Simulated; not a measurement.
# V_Al (−3) in a 54-atom cell of AlN (F-43m), part 2 of 2

Aim: the structure, spin and electronic states of V_Al in AlN (F-43m) with charge −3. The model is a cell of 54 host atoms with 1 Al taken out.

Plane-wave PAW DFT, r2SCAN; relaxation and single points of a defect supercell at fixed charge in a uniform background.

So far: The structure; Relaxation, r2SCAN.

### 3. Single point on the relaxed structure

Level of this step: plane-wave PAW DFT, r2SCAN; single point of a charged defect supercell on the structure relaxed with r2SCAN; PAW set soft_1.

The relaxed structure is kept and the sampling changed to a 2×2×2 shifted mesh. This run also reports how far each state near the gap is spread.

The sampling is now a 2×2×2 shifted mesh.

Input file qm3.point/input.yaml:

```yaml
crystal:
  checkpoint: "../qm3.relax.run"
  host: checkpoint
total_charge: -3
basis:
  ecutwfc: 500
  xc_grid: 2
hamiltonian:
  xc: r2scan
  pseudopotentials: { kind: paw, paw: { folder: soft_1 } }
kpoints:
  mp_grid: { grid: [2, 2, 2], shift: [0.5, 0.5, 0.5] }
scf:
  occupations: { method: fermi_dirac, width: 0.01 }
  max_iter: 80
output:
  forces: true
  eigenvalues: true
  charged_corrections:
    epsilon: 4.64
    static_epsilon: 8.51
    defect_position: [0.333333, 0.666667, 0.666667]
  eigenstates: { localisation: true }
  populations: true
checkpoint:
  read: "../qm3.relax.run"
  write: "../qm3.point.run"
  compress: false
  write_wavefunctions: false
  write_every: 100000
```

Run with:

```bash
> dft run input.yaml --threads 8 --pin off --max-ram 15073MiB --backend cpu --events-out ev --progress --plain --runs-dir out
```

Numbers of over 12 decimals in the logs are rounded to 6 here.

The log of the run:

```text
[...]
crystal.checkpoint: the structure is that of <dir>, a `relax` run, at its step 7: its result, under r2scan at a charge of -3 e; 53 atoms read, 0 with a starting moment; crystal.structure_sha256 for this input is
[...]
Crystal: 53 atoms, lattice volume = 588.824 Å³
Basis set: ecut = 500 eV, 15065 PW (Γ), exchange–correlation on 144×144×144 points (8 copies of the dense FFT grid, shifted against one another)
Bands: 161, of which v1, the nominal top of the filled ones, is band 108 counted from 1 (107 counted from 0)
Symmetry: 1 space group operations
[...]
k-points: 4 of 8 (time reversal used)
[...]
SCF iter   7: F=-24495.236867 eV  HF=-24495.236867 eV  |F-HF|=3.34e-9  |Δ(HF+E_count)|=   1.29e-8  Δρ=1.46e-6  dr2=1.51e-8  dr2_τ=1.24e-9  ethr=4.63e-11  ⟨swp⟩=13.2  Hψ=3117  notcnv=0
SCF 1 converged in 7 iterations: F = -24495.236867 eV  dr2 = 1.51e-8
[...]
SCF converged after 7 iterations
Free energy (F): -24495.236867 eV
[...]
Internal energy: -24495.236867 eV  (E = F + TS)
E sigma→0 (E₀):  -24495.236867 eV
Fermi energy:    8.910253 eV
[...]
--- Forces (eV/Å), atoms counted from 1 ---
  atom   1  Al     0.03394585     0.04082011     0.04203601
  atom   2  N     -0.04257224    -0.03654466    -0.03682267
  [... 10 atoms left out ...]
  atom  13  Al     0.03524613     0.05832028     0.02404653
  [... 4 atoms left out ...]
  atom  18  N     -0.11197762     0.05529867     0.05372743
  [... 4 atoms left out ...]
  atom  23  Al     0.03769207     0.00673678     0.03655713
  [... 1 atom left out ...]
  atom  25  Al     0.06004566     0.03120198     0.02536645
  [... 4 atoms left out ...]
  atom  30  N      0.05679823    -0.11190155     0.05443154
  atom  31  Al     0.03666307     0.03661561     0.00811567
  [... 2 atoms left out ...]
  atom  34  N      0.05623135     0.05506296    -0.11169226
  atom  35  N     -0.12027170    -0.12174187    -0.12195695
  [... 10 atoms left out ...]
  atom  46  Al     0.02285419     0.03243430     0.05874499
  [... 5 atoms left out ...]
  atom  52  Al     0.00795933     0.03743764     0.03802009
  [... 1 atom left out ...]
  max |Σ_I F_I| component: 1.58e-2 eV/Å
--- Charged-cell corrections in eV (Makov–Payne, q = -3.000 e, ε = 4.640 of the electrons, 8.510 with the ions) ---
[...]
E_corr1          = +4.812354  (monopole, q²α_M/2εL)
  F Makov-Payne    = n/a  (the rows are of the electrons' constant alone; dft place-levels tells what screens the charge)
[...]
--- Band table (eV) ---
[...]
[... further k-points left out ...]
--- Löwdin populations: 53 sites ---
  site symbol       q [e]
     0     Al      1.9396
     1      N      6.0491
  [... 10 atoms left out ...]
    12     Al      1.9382
  [... 4 atoms left out ...]
    17      N      6.1084
  [... 4 atoms left out ...]
    22     Al      1.9371
  [... 1 atom left out ...]
    24     Al      1.9382
  [... 4 atoms left out ...]
    29      N      6.1084
    30     Al      1.9371
  [... 2 atoms left out ...]
    33      N      6.1084
    34      N      6.1101
  [... 10 atoms left out ...]
    45     Al      1.9382
  [... 5 atoms left out ...]
    51     Al      1.9372
  [... 1 atom left out ...]
  spilling = 0.008617 (of n_electrons = 216.000000)
```

Run time: 23 s. Hardware: 8 threads of AMD EPYC 7R43, shared host; peak memory 2.7 GiB; 2.9 min of CPU time.

In the SCF lines HF is the Harris–Foulkes energy and dr2 the Hartree energy of the density residual, in eV; the loop may stop once dr2 is under the threshold and the program's other checks hold. Hψ counts applications of the Hamiltonian.

Under r2SCAN at a 2×2×2 shifted mesh the largest force component on this structure is 0.12 eV/Å, so it isn't at rest in these settings.

From eigenstates.tsv, first k-point; energies on the run's zero. The participation number counts the atoms that a state is spread over, of 53; bands count from 0.

```
spin  band  energy (eV)  occupation  participation  largest share on  share
both   102        5.816        2.00           15.2               N35   0.19
both   103        5.817        2.00           15.2               N35   0.19
both   104        5.898        2.00            7.6               N18   0.19
both   105        7.332        2.00            3.0               N35   0.57
both   106        7.566        2.00            3.7               N18   0.37
both   107        7.566        2.00            3.7               N30   0.48
both   108       10.783        0.00           47.8               N10   0.03
both   109       10.912        0.00           44.3               Al3   0.04
both   110       10.969        0.00           46.1              Al38   0.04
both   111       10.969        0.00           46.1               Al7   0.04
both   112       11.662        0.00           41.4              Al19   0.04
```

Under r2SCAN at the first k-point of a 2×2×2 shifted mesh, the highest filled state is spread over 4 of 53 atoms, and the lowest empty one, 3.22 eV above it, is spread over 48 of 53 atoms.

Löwdin populations of the atoms near the centre, and their excess over far atoms of the same element, which can also hold differences between inequivalent host sites (the log counts sites from 0):

```
atom  distance from the centre (Å)  electrons  excess
 N30                          2.14      6.108   0.052
 N18                          2.14      6.108   0.052
 N34                          2.15      6.108   0.052
 N35                          2.15      6.110   0.053
Al31                          3.09      1.937  -0.003
Al25                          3.09      1.938  -0.001
Al13                          3.09      1.938  -0.001
Al52                          3.09      1.937  -0.003
```

From the caveats of place-levels on the r2SCAN run of this state at a 2×2×2 shifted mesh, each cut to its opening words:

- charge −3: it parts from the run that its charge is read beside by 3 carriers, of which the mean alone is read, by its potential at epsilon 4.64, taken for that of held [...]
- charge −3: its alignment with the host at atomic sites is doubtful: the mean over the far sites moves by +0.4335 eV from their farther parts to their nearer, more than [...]

### 4. Results

| Item | Value |
| --- | --- |
| charge | −3 |
| total moment | none, the run has no spin polarisation |
| energy gained in the first finished relaxation of this state as set up | 3.68 eV, from the randomly displaced start |
| largest displacement from the ideal sites | 0.23 Å |
| atoms nearest to the centre | N 2.14, N 2.14, N 2.15, N 2.15, Al 3.09, Al 3.09, Al 3.09, Al 3.09, Al 3.09, Al 3.10, Al 3.10, Al 3.10, Al 3.10, Al 3.10 Å |
| correction by place-levels, image charge and alignment (r2SCAN) | 3.40 eV |
| highest filled state at the first k-point | spread over 4 of 53 atoms |
| lowest empty state at the first k-point | 3.22 eV above it, spread over 48 of 53 atoms |

At charge −3 the cell relaxes by 3.68 eV from its start (a figure that depends in part on that start) in its first finished relaxation; after the last one (r2SCAN) atoms stand up to 0.23 Å from the ideal sites; at the first k-point the highest filled state is spread over 4 of 53 atoms and the lowest empty one lies 3.22 eV above it. place-levels (r2SCAN) holds charge −3 at 0 μB, and puts (−2/−3) at 2.93 eV above the valence top, with a gap of 3.88 eV. The energy fell by 3.680 eV from the randomly displaced start; against the sites as typed, N35 ends farthest off, by 0.23 Å, once the mean shift is taken out. Against a neutral run at the same places, place-levels reads the difference in charge as narrow (1.27 Å where it is widest against the cell, wide from 1.33 Å); the carrier so read can be that of either run. Limits: r2SCAN makes the gap too small and tends to spread out bound carriers; force components of up to 0.12 eV/Å remain in a run at the final settings.

[Logs are printed without paths, hosts, clocks, repeated set-up lines and the standing remarks that a program may print on its own settings, such as how far it seeks lower states.]

[Hosts, paths, dates, database ids (printed as entryN), source tags and the programs' standing remarks are cut or masked in the printed files.]

[A defect's name tells the site on which it was built; relaxed atoms can leave that site.]

[For some hosts the program warned that the k-mesh of the response run may be too coarse for force constants and the static dielectric constant; such warnings are not shown here.]
